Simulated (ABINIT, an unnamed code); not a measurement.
# SiO2 (P6_222): one GW calculation in two programs, part 2 of 2

Wanted: a cross-check of GW on SiO2 (P6_222) between programs and kinds of potentials.

ABINIT 10.8.3 and the unnamed code; LDA and many-body steps on it, plane waves. Known limits of the many-body steps: not at the basis limit; coarse k mesh.

So far. Step 3 (Screening, 3×3×2 mesh, 102 bands, screening to 114.3 eV): Local fields lower ε∞ by 8 %. On a Γ-centred mesh this coarse the value itself is usually too large, while a short band sum pulls it down. Step 4 (ABINIT, norm-conserving, Godby-Needs plasmon pole): The gap on the mesh goes from 5.37 eV to 8.22 eV, a correction of +2.85 eV.

The database entry behind the starting cell is an old determination (1926), so it need not match the best structure at ambient conditions.

## (6) ABINIT, norm-conserving, contour deformation

This step: G0W0 on LDA, plane waves, norm-conserving pseudopotentials.

Contents of run.abi:

```
acell 3*1.0 Angstrom
rprim 
  5.013000000017 -0.000000000004 0.000000000000
  -2.506500000005 4.341385349188 0.000000000000
  0.000000000000 0.000000000000 5.470000000000
ntypat 2
znucl 14 8
natom 9
typat 1 1 1 2 2 2 2 2 2
xred 
  0.500000000000 0.500000000000 0.333333333333
  0.000000000000 0.500000000000 0.666666666667
  0.500000000000 0.000000000000 -0.000000000000
  0.197000000000 0.803000000000 0.833333333333
  0.394000000000 0.197000000000 0.166666666667
  0.197000000000 0.394000000000 0.500000000000
  0.803000000000 0.197000000000 0.833333333333
  0.606000000000 0.803000000000 0.166666666667
  0.803000000000 0.606000000000 0.500000000000
pp_dirpath "pseudos"
pseudos "Si.upf, O.upf"
ecut 36
ngkpt 3 3 2
nshiftk 1
shiftk 0 0 0
kptopt 1
chksymbreak 0
istwfk *1
occopt 1
irdwfk 1
optdriver 4
nband 102
gwcalctyp 2
ecutsigx 36
symsigma 1
nkptgw 2
kptgw 
  0.0000000000 0.0000000000 0.5000000000
  0.0000000000 0.0000000000 0.0000000000
bdgw 
  23 26
  22 27
ecuteps 4.2
irdscr 1
indata_prefix "in"
outdata_prefix "out"
tmpdata_prefix "tmp"
```

The run is started by

```sh
> OMP_NUM_THREADS=1 mpirun -n 4 abinit run.abi > log
```

Numbers of over 12 decimals in the logs are rounded to 6 here.

What it wrote:

```text
.Version 10.8.3 of ABINIT. v10.8.2 released Aug 2026.

 Symmetries : space group P6_2 2 2 (#180); Bravais hP (primitive hexag.)
[... echo of the input left out ...]
== DATASET  1 ==================================================================
-   mpi_nproc: 4, omp_nthreads: 1 (-1 if OMP is not activated)

--- !DatasetInfo
iteration_state: {dtset: 1, }
dimensions: {natom: 9, nkpt: 6, mband: 102, nsppol: 1, nspinor: 1, nspden: 1, mpw: 8320, }
cutoff_energies: {ecut:  36.0, pawecutdg:  -1.0, }
electrons: {nelect:   4.80000000E+01, charge:   0.00000000E+00, occopt:   1.00000000E+00, tsmear:   1.00000000E-02, }

 SIGMA: Calculation of the GW corrections

 Based on a program developped by R.W. Godby, V. Olevano, G. Onida, and L. Reining.
 Incorporated in ABINIT by V. Olevano, G.-M. Rignanese, and M. Torrent.
.Using double precision arithmetic ; gwpc =  8

[... cell and pseudopotentials left out ...]
--------------------------------------------------------------------------------

 ==== K-mesh for the wavefunctions ====
 Number of points in the irreducible wedge :     6
[... list of points left out ...]
 Together with 12 symmetry operations and time-reversal symmetry
 yields    18 points in the full Brillouin Zone.

 ==== Q-mesh for screening function ====
 Number of points in the irreducible wedge :     6
[... list of points left out ...]
 Together with 12 symmetry operations and time-reversal symmetry
 yields    18 points in the full Brillouin Zone.

 vcoul_init : cutoff-mode = AUXILIARY_FUNCTION
 q-points for optical limit:   1
     1)      0.000010    0.000020    0.000030
 setmesh: FFT mesh size selected  =    45x   45x   60
          total number of points  =       121500

 Number of electrons calculated from density =   48.0000; Expected =   48.0000
[...]
number of omega for Sigma on real axis              0
 max omega for Sigma on real axis  [eV]           0.00
 zcut for avoiding poles [eV]                     0.10

 EPSILON^-1 parameters (SCR file):
 dimension of the eps^-1 matrix on file            339
 dimension of the eps^-1 matrix used               339
 number of plane-waves for wavefunctions          8277
 number of bands                                   102
 number of q-points in IBZ                           6
 number of frequencies                              24
 number of real frequencies                         16
 number of imag frequencies                          8

 matrix elements of self-energy operator (all in [eV])

 Perturbative Calculation

--- !SelfEnergy_ee
iteration_state: {dtset: 1, }
kpoint     : [   0.000,    0.000,    0.500, ]
spin       : 1
KS_gap     :    7.208
QP_gap     :   10.350
Delta_QP_KS:    3.141
data: !SigmaeeData |
     Band     E0 <VxcDFT>   SigX SigC(E0)      Z dSigC/dE  Sig(E)    E-E0       E
       23  -0.181 -19.875 -25.701   4.348   0.805  -0.242 -21.065  -1.190  -1.371
       23   0.000   0.000   0.000   0.000   0.000   0.000   0.000   0.000   0.000
       24  -0.181 -19.875 -25.701   4.348   0.805  -0.242 -21.065  -1.190  -1.371
[...]
--- !SelfEnergy_ee
iteration_state: {dtset: 1, }
kpoint     : [   0.000,    0.000,    0.000, ]
spin       : 1
KS_gap     :    5.488
QP_gap     :    8.350
Delta_QP_KS:    2.862
data: !SigmaeeData |
     Band     E0 <VxcDFT>   SigX SigC(E0)      Z dSigC/dE  Sig(E)    E-E0       E
[...]
27   8.457 -11.660  -6.244  -2.893   0.853  -0.172  -9.508   2.152  10.609
       27   0.000   0.000   0.000  -0.001   0.000   0.000  -0.000  -0.000  -0.000

== END DATASET(S) ==============================================================
================================================================================

 -outvars: echo values of variables after computation  --------
           etotal      0.0000000000E+00
            nband         102
             nkpt           6
          spgroup         180
 [... the other variables as echoed above ...]

 Calculation completed.
```

Numbers from this step:

| Property | Result |
| --- | --- |
| G0W0 gap on the points computed | 8.236 eV |
| starting gap on the mesh | 5.373 eV |
| k of the valence top | 0, 0, 0.5 |
| k of the conduction bottom | 0, 0, 0 |
| Z at the valence top | 0.805 |
| Z at the conduction bottom | 0.868 |
| least direct G0W0 gap on the computed points | 8.35 eV |

Against G0W0 in ABINIT (3×3×2 mesh, 102 bands, screening to 114.3 eV, Godby-Needs plasmon pole), the gap moves by +0.014 eV.

## (7) the unnamed code, norm-conserving, Godby-Needs plasmon pole

This step: unnamed code; G0W0 on LDA, plane waves, norm-conserving pseudopotentials.

Now the one-shot GW correction: screening in the RPA, then the self-energy of the levels asked for.

Contents of input.yaml:

```yaml
crystal:
  lattice:
    - [5.013, 0.0, 0.0]
    - [-2.5065, 4.3413853492, 0.0]
    - [0.0, 0.0, 5.47]
  atoms:
    - { symbol: Si, position: [0.5, 0.5, 0.3333333333] }
    - { symbol: Si, position: [0.0, 0.5, 0.6666666667] }
    - { symbol: Si, position: [0.5, 0.0, 0.0] }
    - { symbol: O, position: [0.197, 0.803, 0.8333333333] }
    - { symbol: O, position: [0.394, 0.197, 0.1666666667] }
    - { symbol: O, position: [0.197, 0.394, 0.5] }
    - { symbol: O, position: [0.803, 0.197, 0.8333333333] }
    - { symbol: O, position: [0.606, 0.803, 0.1666666667] }
    - { symbol: O, position: [0.803, 0.606, 0.5] }
kpoints:
  mp_grid: { grid: [3, 3, 2] }
hamiltonian:
  xc: lda
  pseudopotentials: { kind: nc, accuracy: standard }
scf:
  occupations: { method: fixed }
gw:
  n_empty_bands: 78
  ecut_chi: 114.29
  qp_bands: [v2, c2]
  qp_kpoints: [[0.0, 0.0, 0.5], [0.0, 0.0, 0.0]]
  screening: { model: godby_needs }
  pair_densities: pseudo
  plasmon_pole_fit_frequency: 23.5788
basis:
  ecutwfc: 979.61
```

The run is started by

```sh
> dft run input.yaml --threads 4 --pin off --max-ram 5529MiB --backend cpu --events-out ev --progress --plain --runs-dir out
```

What it wrote:

```text
Warning: basis.ecutwfc = 979.61 eV is below the records' recommended 1142.878222 eV, and the density's cutoff is lower with it unless basis.ecutrho_ratio is high enough to keep the records' density cutoff: compare with a run at a higher cutoff
Engine: dft, aarch64-unknown-linux-gnu
Pseudopotentials: kind: nc
Pseudopotential: Si, nc, valence charge 4, recommended cutoff 435.38218 eV (normal), Si.nc.paw (PseudoDojo's, or run here from an input of PseudoDojo's; its table is named by hamiltonian.pseudopotentials.accuracy)
Pseudopotential: O, nc, valence charge 6, recommended cutoff 1142.878222 eV (normal), O.nc.paw (PseudoDojo's, or run here from an input of PseudoDojo's; its table is named by hamiltonian.pseudopotentials.accuracy)
Functional definition: SPW92
  exchange = slater_x
  correlation = pw_c
Crystal: 9 atoms, lattice volume = 119.046 Å³
Basis set: ecut = 979.61 eV, 8277 PW (Γ)
Bands: 33, of which v1, the nominal top of the filled ones, is band 24 counted from 1 (23 counted from 0)
Symmetry: 12 space group operations
Space group: P6222 (ITA 180), of the structure as read, at distance tolerance 4.9e-5 Å
k-points: 6 of 18
Non-local potential: Si, projectors of the file, l = 0: 2, l = 1: 2, l = 2: 2
Non-local potential: O, projectors of the file, l = 0: 2, l = 1: 2, l = 2: 1
Initial density: superposition of atomic densities (chi_scale 0.1, normalization cell, long waves kept (reshape's long-wave potential 0.03 eV rms))
Initial wavefunctions: pseudopotential atomic-orbital guess
Functional: x = slater, c = lda
SCF iter   1: F=—  HF=-3061.376934 eV  |F-HF|=—  |Δ(HF+E_count)|=         —  Δρ=1.29e-1  dr2=1.75e1  ethr=3.10e-3  ⟨swp⟩=5.0  Hψ=1003  notcnv=0  defer=32
preconditioner: auto → Resta (q_TF=auto, 2.345 Å⁻¹)  ε∞=2.8  [insulator: Δε(μ)=7.093 eV  Ē_g=17.775 eV  n_scr=22 (ndim 8)  ℏωp=23.6 eV  f_vac=0.004  ε∞_Penn≈2.8]
SCF iter   2: F=—  HF=-3056.023747 eV  |F-HF|=—  |Δ(HF+E_count)|=    5.35e0  Δρ=4.29e-2  dr2=9.12e-1  ethr=3.10e-3  ⟨swp⟩=4.3  Hψ=568  notcnv=0  defer=38
SCF iter   3: F=—  HF=-3055.808350 eV  |F-HF|=—  |Δ(HF+E_count)|=   2.15e-1  Δρ=2.02e-2  dr2=2.67e-1  ethr=1.90e-3  ⟨swp⟩=2.0  Hψ=192  notcnv=0  defer=37
SCF iter   4: F=—  HF=-3055.740672 eV  |F-HF|=—  |Δ(HF+E_count)|=   6.77e-2  Δρ=1.82e-3  dr2=2.62e-3  ethr=5.57e-4  ⟨swp⟩=3.3  Hψ=326  notcnv=0  defer=40
SCF iter   5: F=—  HF=-3055.741916 eV  |F-HF|=—  |Δ(HF+E_count)|=   1.24e-3  Δρ=5.25e-4  dr2=2.11e-4  ethr=5.46e-6  ⟨swp⟩=2.8  Hψ=321  notcnv=0  defer=40
SCF iter   6: F=—  HF=-3055.741866 eV  |F-HF|=—  |Δ(HF+E_count)|=   5.02e-5  Δρ=1.11e-4  dr2=1.20e-5  ethr=4.39e-7  ⟨swp⟩=2.7  Hψ=334  notcnv=0  defer=39
SCF iter   7: F=—  HF=-3055.741871 eV  |F-HF|=—  |Δ(HF+E_count)|=   4.55e-6  Δρ=1.53e-5  dr2=2.64e-7  ethr=2.51e-8  ⟨swp⟩=2.5  Hψ=344  notcnv=0  defer=36
SCF iter   8: F=-3055.741871 eV  HF=-3055.741871 eV  |F-HF|=4.58e-9  |Δ(HF+E_count)|=   1.58e-7  Δρ=2.51e-6  dr2=9.19e-9  ethr=2.08e-10  ⟨swp⟩=14.2  Hψ=1043  notcnv=0
SCF 1 converged in 8 iterations: F = -3055.741871 eV  dr2 = 9.19e-9
NSCF: frozen V_eff on 6 k-points
G₀W₀ screening: q 1/6
[... further progress lines ...]
NSCF: frozen V_eff on 1 k-points
NSCF: frozen V_eff on 1 k-points
SCF converged after 8 iterations
Free energy (F): -3055.741871 eV
Harris-Foulkes:  -3055.741871 eV  (|F-HF|=4.58e-9)
Internal energy: -3055.741871 eV  (E = F + TS)
E sigma→0 (E₀):  -3055.741871 eV
Fermi energy:    1.772262 eV
--- Per-component energies (eV) ---
  E_band       = -240.143962
  E_kinetic    = 1993.427386
  E_local      = -3078.327743  (includes V_loc(G=0)·N_el)
  E_nonlocal   = -414.771970
  E_hartree    = 1084.952399
  E_xc         = -813.759558
  E_vxc        = -910.377790  (∫ρ·V_xc dr)
  E_ewald      = -1827.262385
  E_smearing   = -0.000000  (= −TS)
  E_closure    = 0.000000  (closes the sum)
  Σ components = -3055.741871   (vs F -3055.741871, Δ=0.00e0)
--- Band table (eV; the first three rows and the last of 6) ---
  k-point 0: bands = [... 20 lower, 0.6224, 1.2761, 1.2761, 1.6577, 7.1453, 10.4103, 10.4103, 11.1750, ... 5 higher]
  k-point 1: bands = [... 20 lower, 0.3847, 1.4556, 1.7723, 1.7723, 8.9806, 8.9806, 9.8772, 11.6970, ... 5 higher]
  k-point 2: bands = [... 20 lower, 0.7327, 0.9826, 1.4157, 1.6722, 8.4532, 10.3412, 10.8343, 11.1152, ... 5 higher]
  k-point 5: bands = [... 20 lower, 0.8528, 0.9396, 1.1363, 1.1363, 10.2671, 10.5743, 10.5743, 10.8199, ... 5 higher]
--- G₀W₀: ω_p = 23.5788 eV, 18 q-points, 78 empty bands' worth ---
  eigenvalues of the whole cell's RPA ε∞ on this k-mesh (on a slab, of 1 + 4πα/V) = 2.3585, 2.3585, 2.3619; static W/v taken at q = 0 is 0.423740
  GN-PPA: 410854/1961965 pairs with Re ω̃² < 0 across q-mesh
  bands read: the sum over 102 bands ends inside a degenerate multiplet in 2 slots, whose members it reads at an even weight; the widest, k=0: bands 102 to 103 (counted from 1) at 1/2 each
    ik  band        ε_KS         Σx   Σc(E_QP)       V_xc       Z   E_QP_lin       E_QP  E_QP is
     0    23      1.2761   -25.0909     4.6529   -19.0480  0.8133    -0.1260    -0.1139  root
     0    24      1.6577   -25.8445     4.7160   -19.8209  0.8125     0.3396     0.3501  root
     0    25      7.1453    -5.9277    -3.0670   -10.5967  0.8699     8.7579     8.7473  root
     0    26     10.4103    -6.2454    -3.3328   -11.6600  0.8584    12.5130    12.4921  root
     1    23      1.7723   -25.9252     4.7440   -19.8750  0.8121     0.4556     0.4660  root
     1    24      1.7723   -25.9252     4.7440   -19.8750  0.8121     0.4556     0.4660  root
     1    25      8.9806    -7.0762    -3.0543   -12.0117  0.8605    10.8776    10.8618  root
     1    26      8.9806    -7.0762    -3.0543   -12.0117  0.8605    10.8776    10.8618  root
```

Run time: 12 s. Hardware: 4 threads; peak memory 1 GiB; 48 s of CPU time.

The column dr2 measures how far the density is from self-consistency, as an energy; F and HF (Harris–Foulkes) agree once it is small.

This step gave:

* G0W0 gap on the points computed: 8.281 eV
* starting gap on the mesh: 5.373 eV
* Z at the valence top: 0.8121
* Z at the conduction bottom: 0.8699
* k of the valence top: 0, 0, -0.5
* k of the conduction bottom: 0, 0, 0
* gap by the linearised equation: 8.302 eV

Against G0W0 in ABINIT (3×3×2 mesh, 102 bands, screening to 114.3 eV, Godby-Needs plasmon pole), the gap moves by +0.059 eV.

## (8) the unnamed code, PAW, contour deformation

This step: G0W0 on LDA, plane waves, PAW.

Changes to input.yaml since step 7:

```diff
@@ -19,3 +19,2 @@
   xc: lda
-  pseudopotentials: { kind: nc, accuracy: standard }
 scf:
@@ -27,6 +26,2 @@
   qp_kpoints: [[0.0, 0.0, 0.5], [0.0, 0.0, 0.0]]
-  screening: { model: godby_needs }
-  pair_densities: pseudo
-  plasmon_pole_fit_frequency: 23.5788
-basis:
-  ecutwfc: 979.61
+  screening: { model: contour_deformation }
```

What it wrote:

```text
[...]
Crystal: 9 atoms, lattice volume = 119.046 Å³
Basis set: ecut = 420 eV, 2317 PW (Γ)
Bands: 33, of which v1, the nominal top of the filled ones, is band 24 counted from 1 (23 counted from 0)
Symmetry: 12 space group operations
[...]
k-points: 6 of 18
[...]
SCF iter   1: F=—  HF=-5167.865893 eV  |F-HF|=—  |Δ(HF+E_count)|=         —  Δρ=1.37e-2  dr2=2.02e-1  ethr=1.77e-3  ⟨swp⟩=4.8  Hψ=903  notcnv=0  defer=40
[...]
SCF iter   6: F=-5167.806629 eV  HF=-5167.806629 eV  |F-HF|=2.40e-8  |Δ(HF+E_count)|=   5.18e-7  Δρ=6.10e-6  dr2=4.25e-8  ethr=2.08e-10  ⟨swp⟩=10.2  Hψ=963  notcnv=0
SCF 1 converged in 6 iterations: F = -5167.806629 eV  dr2 = 4.25e-8
[...]
NSCF: frozen V_eff on 6 k-points
G₀W₀ screening: q 1/6
[... further progress lines ...]
[...]
SCF converged after 6 iterations
Free energy (F): -5167.806629 eV
[...]
Internal energy: -5167.806629 eV  (E = F + TS)
E sigma→0 (E₀):  -5167.806629 eV
Fermi energy:    1.790604 eV
[...]
--- Band table (eV; the first three rows and the last of 6) ---
  k-point 0: bands = [... 20 lower, 0.6314, 1.2942, 1.2942, 1.6790, 7.1225, 10.4175, 10.4175, 11.1688, ... 5 higher]
  k-point 1: bands = [... 20 lower, 0.4039, 1.4671, 1.7906, 1.7906, 8.9737, 8.9737, 9.8770, 11.7089, ... 5 higher]
  k-point 2: bands = [... 20 lower, 0.7463, 1.0019, 1.4317, 1.6899, 8.4429, 10.3353, 10.8513, 11.1125, ... 5 higher]
  k-point 5: bands = [... 20 lower, 0.8723, 0.9564, 1.1532, 1.1532, 10.2609, 10.5763, 10.5763, 10.8407, ... 5 higher]
--- G₀W₀: contour deformation, 5 samples at zero and on the imaginary axis and 1 off it, 18 q-points, 78 empty bands' worth ---
[...]
0    23      1.2942   -25.8914     4.6209   -20.1538  0.8034     0.1666     0.1776  root
     0    24      1.6790   -26.6887     4.6770   -20.9823  0.8031     0.6406     0.6496  root
     0    25      7.1225    -6.9111    -3.0790   -11.7524  0.8662     8.9024     8.8848  root
     0    26     10.4175    -7.3402    -3.3857   -13.0473  0.8520    12.7778    12.7388  root
     1    23      1.7906   -26.7826     4.7050   -21.0500  0.8029     0.7539     0.7629  root
     1    24      1.7906   -26.7826     4.7050   -21.0500  0.8029     0.7539     0.7629  root
     1    25      8.9737    -8.0590    -3.0868   -13.1988  0.8551    11.0538    11.0267  root
     1    26      8.9737    -8.0590    -3.0868   -13.1988  0.8551    11.0538    11.0267  root
```

Elapsed: 6.4 s, on 4 threads; peak memory 0.55 GiB.

This step gave:

* G0W0 gap on the points computed: 8.122 eV
* starting gap on the mesh: 5.332 eV
* Z at the valence top: 0.8029
* Z at the conduction bottom: 0.8662
* k of the valence top: 0, 0, -0.5
* k of the conduction bottom: 0, 0, 0
* gap by the linearised equation: 8.149 eV

Against G0W0 in ABINIT (3×3×2 mesh, 102 bands, screening to 114.3 eV, contour deformation), the gap moves by −0.114 eV.

## (9) the unnamed code, norm-conserving, contour deformation

This step: G0W0 on LDA, plane waves, norm-conserving pseudopotentials.

Changes to input.yaml since step 8:

```diff
@@ -19,2 +19,3 @@
   xc: lda
+  pseudopotentials: { kind: nc, accuracy: standard }
 scf:
@@ -27 +28,4 @@
   screening: { model: contour_deformation }
+  pair_densities: pseudo
+basis:
+  ecutwfc: 979.61
```

What it wrote:

```text
[...]
Crystal: 9 atoms, lattice volume = 119.046 Å³
Basis set: ecut = 979.61 eV, 8277 PW (Γ)
Bands: 33, of which v1, the nominal top of the filled ones, is band 24 counted from 1 (23 counted from 0)
Symmetry: 12 space group operations
[...]
k-points: 6 of 18
[...]
0    25      7.1453    -5.9277    -3.0673   -10.5967  0.8657     8.7614     8.7470  root
     0    26     10.4103    -6.2454    -3.3537   -11.6600  0.8518    12.5012    12.4711  root
     1    23      1.7723   -25.9252     4.7460   -19.8750  0.8041     0.4533     0.4680  root
     1    24      1.7723   -25.9252     4.7460   -19.8750  0.8041     0.4533     0.4680  root
     1    25      8.9806    -7.0762    -3.0660   -12.0117  0.8551    10.8723    10.8501  root
     1    26      8.9806    -7.0762    -3.0660   -12.0117  0.8551    10.8723    10.8501  root
[key lines of the parts left out:]
SCF converged after 8 iterations
Free energy (F): -3055.741871 eV
Fermi energy:    1.772262 eV
```

Elapsed: 13 s, on 4 threads; peak memory 1 GiB.

Numbers from this step:

```yaml
g0w0_gap_on_the_points_computed: 8.279 eV
starting_gap_on_the_mesh: 5.373 eV
k_of_the_valence_top: 0, 0, -0.5
k_of_the_conduction_bottom: 0, 0, 0
gap_by_the_linearised_equation: 8.308 eV
```

Against G0W0 in ABINIT (3×3×2 mesh, 102 bands, screening to 114.3 eV, contour deformation), the gap moves by +0.043 eV.

## (10) The runs together

Times are wall times on the hardware named with each run, good to a factor of about two.

```tsv
run	mesh	bands	screening cutoff (eV)	DFT gap (eV)	gap on the mesh (eV)	direct (eV)	ε∞ used	time
ABINIT, norm-conserving, Godby-Needs plasmon pole	3×3×2	102	114.3	5.373	8.222	8.336	2.36	-
ABINIT, norm-conserving, contour deformation	3×3×2	102	114.3	5.373	8.236	8.350	2.36	-
unnamed code, norm-conserving, Godby-Needs plasmon pole	3×3×2	102	114.29	5.373	8.281	-	2.36	12 s
unnamed code, PAW, contour deformation	3×3×2	102	114.29	5.332	8.122	-	2.38	6.4 s
unnamed code, norm-conserving, contour deformation	3×3×2	102	114.29	5.373	8.279	-	2.36	13 s
```

## (11) Results

| Property | Result |
| --- | --- |
| ABINIT, norm-conserving, Godby-Needs plasmon pole | 8.222 eV |
| ABINIT, norm-conserving, contour deformation | 8.236 eV |
| unnamed code, norm-conserving, Godby-Needs plasmon pole | 8.281 eV |
| unnamed code, PAW, contour deformation | 8.122 eV |
| unnamed code, norm-conserving, contour deformation | 8.279 eV |
| known limits | not at the basis limit; coarse k mesh |

**Reading.** The unnamed code, norm-conserving, Godby-Needs plasmon pole lies +0.059 eV from ABINIT, norm-conserving, Godby-Needs plasmon pole; the starts differ by −0.0002 eV and the shifts by +0.059 eV. The unnamed code solves the quasiparticle equation for its root while ABINIT linearises it; linearised, the unnamed code gives 8.302 eV, +0.080 eV from ABINIT. The unnamed code, PAW, contour deformation lies −0.114 eV from ABINIT, norm-conserving, contour deformation; the starts differ by −0.041 eV and the shifts by −0.073 eV. The unnamed code solves the quasiparticle equation for its root while ABINIT linearises it; linearised, the unnamed code gives 8.149 eV, −0.088 eV from ABINIT. The unnamed code, norm-conserving, contour deformation lies +0.043 eV from ABINIT, norm-conserving, contour deformation; the starts differ by −0.0002 eV and the shifts by +0.043 eV. The unnamed code solves the quasiparticle equation for its root while ABINIT linearises it; linearised, the unnamed code gives 8.308 eV, +0.072 eV from ABINIT. Rows with PAW differ in potentials and in the treatment of core-valence exchange; only pairs with norm-conserving files and the same frequency model test the programs themselves. The unnamed code builds its density on the GW mesh itself and its time holds the whole chain; ABINIT read a density from a denser mesh. Bands and cutoff are finite, so the gap is not at the basis limit. The miss can reach some tenths of an eV and take either sign; the mesh is an error of its own. In the G0W0 runs levels were corrected at 2 k points alone, so a gap called «on the mesh» is the least over those, and an edge elsewhere would be missed. The 3×3×2 mesh is coarse for this cell (its supercell is 11 Å along the shortest edge). The RPA ε∞ on it, from the LDA start, is 2.36; such meshes misread the long-range screening, most where the gap is narrow.

[Paths, hosts, dates, memory and timing lines, banners, echoed tables and standing remarks are left out of the program output.]

[Logs are printed without paths, hosts, clocks, repeated set-up lines and the standing remarks that a program may print on its own settings, such as how far it seeks lower states.]

[Runs of the session that timed out or met a known fault of the program may be left out.]

[Hosts, paths, dates, database ids (printed as entryN), source tags and the programs' standing remarks are cut or masked in the printed files.]

[G0W0 gaps are taken among the corrected bands and points alone; a level outside them can change the order at an edge.]

[Where the unnamed code stands beside ABINIT at settings called matched, ABINIT's density can come from a denser mesh and the files from another edition; pairs whose starting gaps differed by over 0.03 eV were left out, so agreement reads better than it is.]
